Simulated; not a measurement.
# MgS: band edges against volume, part 2 of 3

How do the gap and the masses of MgS follow its volume? The cell was relaxed beforehand at this level; its volume lies 0.1 % under that of the starting entry.

DFT r2SCAN, scalar-relativistic, plane waves, PAW; PAW set soft_1.

So far, gap on the ground-state mesh (eV): step 2 (tighter thresholds) 4.14; step 4 (band edges, V/V0 = 1) 4.14; step 6 (band edges, V/V0 = 0.98) 4.25; step 8 (band edges, V/V0 = 1.02) 4.04.

### Step 10. Band edges, V/V0 = 0.96

input.yaml reads:

```yaml
crystal:
  lattice:
    - [0.0, 2.7938127314, 2.7938127314]
    - [2.7938127314, 0.0, 2.7938127314]
    - [2.7938127314, 2.7938127314, 0.0]
  atoms:
    - { symbol: Mg, position: [0.0, 0.0, 0.0] }
    - { symbol: S, position: [0.25, 0.25, 0.25] }
kpoints:
  mp_grid: { grid: [6, 6, 6] }
hamiltonian:
  xc: r2scan
  pseudopotentials: { kind: paw, paw: { folder: soft_1 } }
scf:
  occupations: { method: gaussian, width: 0.01 }
  n_extra_bands: 8
output:
  eigenvalues: true
  eigenstates:
    kpoints:
      - [0.0, 0.0, 0.0]
      - [0.0, 0.003557193, 0.003557193]
      - [0.003557193, 0.0, 0.003557193]
      - [0.003557193, 0.003557193, 0.0]
      - [0.002515315, 0.002515315, 0.00503063]
      - [-0.002515315, 0.002515315, 0.0]
      - [0.002515315, 0.00503063, 0.002515315]
      - [-0.002515315, 0.0, 0.002515315]
      [... 151 more points cut here ...]
checkpoint:
  read: start.run
  write: ck
  compress: false
  write_wavefunctions: false
  write_every: 100000
```

On the command line:

```sh
$ dft run input.yaml --threads 4 --pin off --max-ram 9216MiB --backend cpu --events-out ev --progress --plain --runs-dir out
```

Numbers of over 12 decimals in the logs are rounded to 6 here.

Output:

```text
[...]
Crystal: 2 atoms, lattice volume = 43.614 Å³
Basis set: ecut = 500 eV, 1067 PW (Γ), exchange–correlation on 120×120×120 points (64 copies of the dense FFT grid, shifted against one another)
Bands: 16, of which v1, the nominal top of the filled ones, is band 8 counted from 1 (7 counted from 0)
Symmetry: 24 space group operations
[...]
k-points: 16 of 216 (time reversal used)
[...]
--- Band table (eV; the first three rows and the last of 16) ---
  k-point 0: bands = [... 4 lower, -8.7236, 3.1516, 3.1516, 3.1516, 7.5124, 11.8298, 11.8298, 11.8298, ... 4 higher]
  k-point 1: bands = [... 4 lower, -8.5545, 2.0735, 3.0582, 3.0582, 8.5031, 11.6277, 12.0925, 12.0925, ... 4 higher]
  k-point 2: bands = [... 4 lower, -8.1752, 0.5292, 2.8881, 2.8881, 9.1483, 11.7222, 11.7222, 12.2080, ... 4 higher]
  k-point 15: bands = [... 4 lower, -7.7022, 0.5554, 1.5049, 1.8241, 8.5897, 10.7411, 13.4275, 13.5330, ... 4 higher]
[key lines of the parts left out:]
SCF converged after 2 iterations
Free energy (F): -2835.492437 eV
Fermi energy:    5.295219 eV
```

Elapsed: 2.9 s, on 4 threads of Arm Neoverse V2, shared host; peak memory 0.39 GiB.

Principal masses from central differences at 0.008 and 0.03 1/Å; none where several bands meet, where no mass tensor could be fitted or where the gap at the point is too small for a parabola. Band extrema:

| band | point | k1 | k2 | k3 | valleys in the zone | degeneracy | E - E_VBM (eV) | direct gap there (eV) | m1 (m_e) | m2 (m_e) | m3 (m_e) | DOS mass of one valley (m_e) | conductivity mass (m_e) | non-parabolicity (1/eV) |
| --- | --- | --- | --- | --- | --- | --- | --- | --- | --- | --- | --- | --- | --- | --- |
| conduction | Γ | 0 | 0 | 0 | 1 | 1 | 4.361 | 4.361 | 0.277 | 0.277 | 0.277 | 0.277 | 0.277 | - |
| conduction | X | 0 | 0.5 | 0.5 | 3 | 1 | 4.287 | 5.381 | 0.38 | 0.38 | 0.572 | 0.436 | 0.428 | - |
| valence | Γ | 0 | 0 | 0 | 1 | 3 | 0 | 4.361 | - | - | - | - | - | - |

The gap is 4.287 eV, +147 meV against the first member of the series.

### Step 11. Cell, V/V0 = 1.04

The cell differs from the one that the last finished run ended in (a 3.951 → 4.058 Å, b 3.951 → 4.058 Å, c 3.951 → 4.058 Å).

input.yaml, the sections that differ from step 10:

```yaml
crystal:
  lattice:
    - [0.0, 2.8693574965, 2.8693574965]
    - [2.8693574965, 0.0, 2.8693574965]
    - [2.8693574965, 2.8693574965, 0.0]
  atoms:
    - { symbol: Mg, position: [0.0, 0.0, 0.0] }
    - { symbol: S, position: [0.25, 0.25, 0.25] }
scf:
  occupations: { method: gaussian, width: 0.02 }
output:
  forces: true
  stress: true
  eigenvalues: true
# kpoints, hamiltonian: as in step 10
# checkpoint: removed
```

Output:

```text
[...]
Crystal: 2 atoms, lattice volume = 47.248 Å³
Basis set: ecut = 500 eV, 1243 PW (Γ), exchange–correlation on 120×120×120 points (64 copies of the dense FFT grid, shifted against one another)
Bands: 12, of which v1, the nominal top of the filled ones, is band 8 counted from 1 (7 counted from 0)
Symmetry: 24 space group operations
[...]
--- Band table (eV; the first three rows and the last of 16) ---
  k-point 0: bands = [... 4 lower, -9.1112, 2.4941, 2.4941, 2.4941, 6.4290, 10.9681, 10.9681, 10.9681]
  k-point 1: bands = [... 4 lower, -8.9668, 1.4900, 2.4079, 2.4079, 7.4006, 10.7114, 11.2171, 11.2171]
  k-point 2: bands = [... 4 lower, -8.6476, 0.0796, 2.2500, 2.2500, 8.1471, 10.9211, 10.9211, 11.1292]
  k-point 15: bands = [... 4 lower, -8.2549, 0.0955, 1.0014, 1.2953, 7.9043, 9.8664, 12.4043, 12.4151]
[key lines of the parts left out:]
SCF converged after 7 iterations
Free energy (F): -2835.494122 eV
Fermi energy:    4.461626 eV
P = ⅓ Tr σ = -2.1741 GPa (-21.741 kbar)
```

Wall time 0.82 s (4 threads); peak memory 0.39 GiB; 2.7 s of CPU time.

The pressure is -2.17 GPa.

The run ends at a pressure of -2.17 GPa.

### Step 12. Band edges, V/V0 = 1.04

input.yaml, the sections that differ from step 11:

```yaml
scf:
  occupations: { method: gaussian, width: 0.01 }
  n_extra_bands: 8
output:
  eigenvalues: true
  eigenstates:
    kpoints:
      - [0.0, 0.0, 0.0]
      - [0.0, 0.003653379, 0.003653379]
      - [0.003653379, 0.0, 0.003653379]
      - [0.003653379, 0.003653379, 0.0]
      - [0.002583329, 0.002583329, 0.005166659]
      - [-0.002583329, 0.002583329, 0.0]
      - [0.002583329, 0.005166659, 0.002583329]
      - [-0.002583329, 0.0, 0.002583329]
      [... 151 more points cut here ...]
checkpoint:
  read: start.run
  write: ck
  compress: false
  write_wavefunctions: false
  write_every: 100000
# crystal, kpoints, hamiltonian: as in step 11
```

Output:

```text
[...]
Crystal: 2 atoms, lattice volume = 47.248 Å³
Basis set: ecut = 500 eV, 1243 PW (Γ), exchange–correlation on 120×120×120 points (64 copies of the dense FFT grid, shifted against one another)
Bands: 16, of which v1, the nominal top of the filled ones, is band 8 counted from 1 (7 counted from 0)
Symmetry: 24 space group operations
[...]
k-points: 16 of 216 (time reversal used)
[...]
--- Band table (eV; the first three rows and the last of 16) ---
  k-point 0: bands = [... 4 lower, -9.1112, 2.4941, 2.4941, 2.4941, 6.4290, 10.9681, 10.9681, 10.9681, ... 4 higher]
  k-point 1: bands = [... 4 lower, -8.9668, 1.4899, 2.4079, 2.4079, 7.4005, 10.7114, 11.2171, 11.2171, ... 4 higher]
  k-point 2: bands = [... 4 lower, -8.6476, 0.0796, 2.2500, 2.2500, 8.1471, 10.9211, 10.9211, 11.1292, ... 4 higher]
  k-point 15: bands = [... 4 lower, -8.2550, 0.0955, 1.0014, 1.2953, 7.9043, 9.8664, 12.4043, 12.4151, ... 4 higher]
[key lines of the parts left out:]
SCF converged after 2 iterations
Free energy (F): -2835.494122 eV
Fermi energy:    4.461567 eV
```

The job ended after 3.7 s (4 threads; peak memory 0.4 GiB).

Principal masses from central differences at 0.008 and 0.03 1/Å; none where several bands meet, where no mass tensor could be fitted or where the gap at the point is too small for a parabola. Band extrema:

| band | point | k1 | k2 | k3 | valleys in the zone | degeneracy | E - E_VBM (eV) | direct gap there (eV) | m1 (m_e) | m2 (m_e) | m3 (m_e) | DOS mass of one valley (m_e) | conductivity mass (m_e) | non-parabolicity (1/eV) |
| --- | --- | --- | --- | --- | --- | --- | --- | --- | --- | --- | --- | --- | --- | --- |
| conduction | Γ | 0 | 0 | 0 | 1 | 1 | 3.935 | 3.935 | 0.271 | 0.271 | 0.271 | 0.271 | 0.271 | - |
| conduction | X | 0 | 0.5 | 0.5 | 3 | 1 | 4.341 | 5.34 | 0.392 | 0.392 | 0.598 | 0.451 | 0.443 | - |
| valence | Γ | 0 | 0 | 0 | 1 | 3 | 0 | 3.935 | - | - | - | - | - | - |

The gap is 3.935 eV, -205 meV against the first member of the series.

### Step 13. Cell, V/V0 = 0.94

The cell differs from the one that the last finished run ended in (a 4.058 → 3.923 Å, b 4.058 → 3.923 Å, c 4.058 → 3.923 Å).

input.yaml, the sections that differ from step 12:

```yaml
crystal:
  lattice:
    - [0.0, 2.7742749402, 2.7742749402]
    - [2.7742749402, 0.0, 2.7742749402]
    - [2.7742749402, 2.7742749402, 0.0]
  atoms:
    - { symbol: Mg, position: [0.0, 0.0, 0.0] }
    - { symbol: S, position: [0.25, 0.25, 0.25] }
scf:
  occupations: { method: gaussian, width: 0.02 }
output:
  forces: true
  stress: true
  eigenvalues: true
# kpoints, hamiltonian: as in step 12
# checkpoint: removed
```

Output:

```text
[...]
Crystal: 2 atoms, lattice volume = 42.705 Å³
Basis set: ecut = 500 eV, 1067 PW (Γ), exchange–correlation on 120×120×120 points (64 copies of the dense FFT grid, shifted against one another)
Bands: 12, of which v1, the nominal top of the filled ones, is band 8 counted from 1 (7 counted from 0)
Symmetry: 24 space group operations
[...]
--- Band table (eV; the first three rows and the last of 16) ---
  k-point 0: bands = [... 4 lower, -8.6171, 3.3347, 3.3347, 3.3347, 7.8121, 12.0651, 12.0651, 12.0651]
  k-point 1: bands = [... 4 lower, -8.4410, 2.2363, 3.2394, 3.2394, 8.8064, 11.8791, 12.3312, 12.3312]
  k-point 2: bands = [... 4 lower, -8.0446, 0.6550, 3.0661, 3.0661, 9.4204, 11.9403, 11.9403, 12.5043]
  k-point 15: bands = [... 4 lower, -7.5482, 0.6834, 1.6457, 1.9715, 8.7774, 10.9755, 13.7041, 13.8398]
[key lines of the parts left out:]
SCF converged after 7 iterations
Free energy (F): -2835.473138 eV
Fermi energy:    5.469171 eV
P = ⅓ Tr σ = 4.1854 GPa (41.854 kbar)
```

The job ended after 0.75 s (4 threads; peak memory 0.39 GiB).

The pressure is 4.19 GPa.

The run ends at a pressure of 4.19 GPa.

### Step 14. Band edges, V/V0 = 0.94

input.yaml, the sections that differ from step 13:

```yaml
scf:
  occupations: { method: gaussian, width: 0.01 }
  n_extra_bands: 8
output:
  eigenvalues: true
  eigenstates:
    kpoints:
      - [0.0, 0.0, 0.0]
      - [0.0, 0.003532317, 0.003532317]
      - [0.003532317, 0.0, 0.003532317]
      - [0.003532317, 0.003532317, 0.0]
      - [0.002497725, 0.002497725, 0.00499545]
      - [-0.002497725, 0.002497725, 0.0]
      - [0.002497725, 0.00499545, 0.002497725]
      - [-0.002497725, 0.0, 0.002497725]
      [... 151 more points cut here ...]
checkpoint:
  read: start.run
  write: ck
  compress: false
  write_wavefunctions: false
  write_every: 100000
# crystal, kpoints, hamiltonian: as in step 13
```

Output:

```text
[...]
Crystal: 2 atoms, lattice volume = 42.705 Å³
Basis set: ecut = 500 eV, 1067 PW (Γ), exchange–correlation on 120×120×120 points (64 copies of the dense FFT grid, shifted against one another)
Bands: 16, of which v1, the nominal top of the filled ones, is band 8 counted from 1 (7 counted from 0)
Symmetry: 24 space group operations
[...]
k-points: 16 of 216 (time reversal used)
[...]
--- Band table (eV; the first three rows and the last of 16) ---
  k-point 0: bands = [... 4 lower, -8.6171, 3.3347, 3.3347, 3.3347, 7.8121, 12.0651, 12.0651, 12.0651, ... 4 higher]
  k-point 1: bands = [... 4 lower, -8.4411, 2.2363, 3.2394, 3.2394, 8.8064, 11.8791, 12.3312, 12.3312, ... 4 higher]
  k-point 2: bands = [... 4 lower, -8.0446, 0.6549, 3.0660, 3.0660, 9.4204, 11.9403, 11.9403, 12.5043, ... 4 higher]
  k-point 15: bands = [... 4 lower, -7.5482, 0.6834, 1.6457, 1.9715, 8.7774, 10.9755, 13.7041, 13.8398, ... 4 higher]
[key lines of the parts left out:]
SCF converged after 2 iterations
Free energy (F): -2835.473138 eV
Fermi energy:    5.469154 eV
```

It took 3 s on 4 threads; peak memory 0.39 GiB.

Principal masses from central differences at 0.008 and 0.03 1/Å; none where several bands meet, where no mass tensor could be fitted or where the gap at the point is too small for a parabola. Band extrema:

| band | point | k1 | k2 | k3 | valleys in the zone | degeneracy | E - E_VBM (eV) | direct gap there (eV) | m1 (m_e) | m2 (m_e) | m3 (m_e) | DOS mass of one valley (m_e) | conductivity mass (m_e) | non-parabolicity (1/eV) |
| --- | --- | --- | --- | --- | --- | --- | --- | --- | --- | --- | --- | --- | --- | --- |
| conduction | Γ | 0 | 0 | 0 | 1 | 1 | 4.477 | 4.477 | 0.279 | 0.279 | 0.279 | 0.279 | 0.279 | - |
| conduction | X | 0 | 0.5 | 0.5 | 3 | 1 | 4.269 | 5.388 | 0.377 | 0.377 | 0.567 | 0.432 | 0.424 | - |
| valence | Γ | 0 | 0 | 0 | 1 | 3 | 0 | 4.477 | - | - | - | - | - | - |

The gap is 4.269 eV, +129 meV against the first member of the series.

### Step 15. Cell, V/V0 = 1.06

The cell differs from the one that the last finished run ended in (a 3.923 → 4.084 Å, b 3.923 → 4.084 Å, c 3.923 → 4.084 Å).

input.yaml, the sections that differ from step 14:

```yaml
crystal:
  lattice:
    - [0.0, 2.8876341516, 2.8876341516]
    - [2.8876341516, 0.0, 2.8876341516]
    - [2.8876341516, 2.8876341516, 0.0]
  atoms:
    - { symbol: Mg, position: [0.0, 0.0, 0.0] }
    - { symbol: S, position: [0.25, 0.25, 0.25] }
scf:
  occupations: { method: gaussian, width: 0.02 }
output:
  forces: true
  stress: true
  eigenvalues: true
# kpoints, hamiltonian: as in step 14
# checkpoint: removed
```

Output:

```text
[...]
Crystal: 2 atoms, lattice volume = 48.157 Å³
Basis set: ecut = 500 eV, 1243 PW (Γ), exchange–correlation on 120×120×120 points (64 copies of the dense FFT grid, shifted against one another)
Bands: 12, of which v1, the nominal top of the filled ones, is band 8 counted from 1 (7 counted from 0)
Symmetry: 24 space group operations
[...]
--- Band table (eV; the first three rows and the last of 16) ---
  k-point 0: bands = [... 4 lower, -9.1995, 2.3464, 2.3464, 2.3464, 6.1839, 10.7705, 10.7705, 10.7705]
  k-point 1: bands = [... 4 lower, -9.0607, 1.3590, 2.2618, 2.2618, 7.1498, 10.5021, 11.0161, 11.0161]
  k-point 2: bands = [... 4 lower, -8.7546, -0.0211, 2.1068, 2.1068, 7.9164, 10.7367, 10.7367, 10.8835]
  k-point 15: bands = [... 4 lower, -8.3793, -0.0079, 0.8886, 1.1765, 7.7476, 9.6612, 12.1610, 12.1672]
[key lines of the parts left out:]
SCF converged after 7 iterations
Free energy (F): -2835.479102 eV
Fermi energy:    4.265208 eV
P = ⅓ Tr σ = -3.1060 GPa (-31.060 kbar)
```

It took 0.83 s on 4 threads; peak memory 0.4 GiB; 2.7 s of CPU time.

The pressure is -3.11 GPa.

The run ends at a pressure of -3.11 GPa.

### Step 16. Band edges, V/V0 = 1.06

input.yaml, the sections that differ from step 15:

```yaml
scf:
  occupations: { method: gaussian, width: 0.01 }
  n_extra_bands: 8
output:
  eigenvalues: true
  eigenstates:
    kpoints:
      - [0.0, 0.0, 0.0]
      - [0.0, 0.00367665, 0.00367665]
      - [0.00367665, 0.0, 0.00367665]
      - [0.00367665, 0.00367665, 0.0]
      - [0.002599784, 0.002599784, 0.005199568]
      - [-0.002599784, 0.002599784, 0.0]
      - [0.002599784, 0.005199568, 0.002599784]
      - [-0.002599784, 0.0, 0.002599784]
      [... 151 more points cut here ...]
checkpoint:
  read: start.run
  write: ck
  compress: false
  write_wavefunctions: false
  write_every: 100000
# crystal, kpoints, hamiltonian: as in step 15
```

Output:

```text
[...]
Crystal: 2 atoms, lattice volume = 48.157 Å³
Basis set: ecut = 500 eV, 1243 PW (Γ), exchange–correlation on 120×120×120 points (64 copies of the dense FFT grid, shifted against one another)
Bands: 16, of which v1, the nominal top of the filled ones, is band 8 counted from 1 (7 counted from 0)
Symmetry: 24 space group operations
[...]
k-points: 16 of 216 (time reversal used)
[...]
--- Band table (eV; the first three rows and the last of 16) ---
  k-point 0: bands = [... 4 lower, -9.1995, 2.3463, 2.3463, 2.3463, 6.1839, 10.7705, 10.7705, 10.7705, ... 4 higher]
  k-point 1: bands = [... 4 lower, -9.0607, 1.3590, 2.2618, 2.2618, 7.1498, 10.5021, 11.0161, 11.0161, ... 4 higher]
  k-point 2: bands = [... 4 lower, -8.7547, -0.0211, 2.1068, 2.1068, 7.9164, 10.7367, 10.7367, 10.8834, ... 4 higher]
  k-point 15: bands = [... 4 lower, -8.3793, -0.0079, 0.8885, 1.1765, 7.7476, 9.6612, 12.1610, 12.1672, ... 4 higher]
[key lines of the parts left out:]
SCF converged after 2 iterations
Free energy (F): -2835.479102 eV
Fermi energy:    4.265145 eV
```

It took 3.7 s on 4 threads; peak memory 0.4 GiB.

Principal masses from central differences at 0.008 and 0.03 1/Å; none where several bands meet, where no mass tensor could be fitted or where the gap at the point is too small for a parabola. Band extrema:

| band | point | k1 | k2 | k3 | valleys in the zone | degeneracy | E - E_VBM (eV) | direct gap there (eV) | m1 (m_e) | m2 (m_e) | m3 (m_e) | DOS mass of one valley (m_e) | conductivity mass (m_e) | non-parabolicity (1/eV) |
| --- | --- | --- | --- | --- | --- | --- | --- | --- | --- | --- | --- | --- | --- | --- |
| conduction | Γ | 0 | 0 | 0 | 1 | 1 | 3.838 | 3.838 | 0.27 | 0.27 | 0.27 | 0.27 | 0.27 | - |
| conduction | X | 0 | 0.5 | 0.5 | 3 | 1 | 4.351 | 5.328 | 0.394 | 0.394 | 0.605 | 0.455 | 0.446 | - |
| valence | Γ | 0 | 0 | 0 | 1 | 3 | 0 | 3.838 | - | - | - | - | - | - |

The gap is 3.838 eV, -303 meV against the first member of the series.

### Step 17. Cell, V/V0 = 0.91

The cell differs from the one that the last finished run ended in (a 4.084 → 3.881 Å, b 4.084 → 3.881 Å, c 4.084 → 3.881 Å).

input.yaml, the sections that differ from step 16:

```yaml
crystal:
  lattice:
    - [0.0, 2.7444417148, 2.7444417148]
    - [2.7444417148, 0.0, 2.7444417148]
    - [2.7444417148, 2.7444417148, 0.0]
  atoms:
    - { symbol: Mg, position: [0.0, 0.0, 0.0] }
    - { symbol: S, position: [0.25, 0.25, 0.25] }
scf:
  occupations: { method: gaussian, width: 0.02 }
output:
  forces: true
  stress: true
  eigenvalues: true
# kpoints, hamiltonian: as in step 16
# checkpoint: removed
```

Output:

```text
[...]
Crystal: 2 atoms, lattice volume = 41.342 Å³
Basis set: ecut = 500 eV, 1067 PW (Γ), exchange–correlation on 120×120×120 points (64 copies of the dense FFT grid, shifted against one another)
Bands: 12, of which v1, the nominal top of the filled ones, is band 8 counted from 1 (7 counted from 0)
Symmetry: 24 space group operations
[...]
--- Band table (eV; the first three rows and the last of 16) ---
  k-point 0: bands = [... 4 lower, -8.4492, 3.6254, 3.6254, 3.6254, 8.2863, 12.4351, 12.4351, 12.4351]
  k-point 1: bands = [... 4 lower, -8.2619, 2.4950, 3.5272, 3.5272, 9.2847, 12.2754, 12.7063, 12.7063]
  k-point 2: bands = [... 4 lower, -7.8380, 0.8550, 3.3488, 3.3488, 9.8469, 12.2825, 12.2825, 12.9713]
  k-point 15: bands = [... 4 lower, -7.3038, 0.8866, 1.8696, 2.2055, 9.0729, 11.3409, 14.1365, 14.3221]
[key lines of the parts left out:]
SCF converged after 7 iterations
Free energy (F): -2835.426653 eV
Fermi energy:    5.744078 eV
P = ⅓ Tr σ = 6.8113 GPa (68.113 kbar)
```

Elapsed: 0.73 s, on 4 threads; peak memory 0.39 GiB.

The pressure is 6.81 GPa.

The run ends at a pressure of 6.81 GPa.

(Part 2 of 3 ends here.)

[Launcher and loader lines and one remark on files are left out of these logs.]

[Logs are printed without paths, hosts, clocks, repeated set-up lines and the standing remarks that a program may print on its own settings, such as how far it seeks lower states.]

[Hosts, paths, dates, database ids (printed as entryN), source tags and the programs' standing remarks are cut or masked in the printed files.]
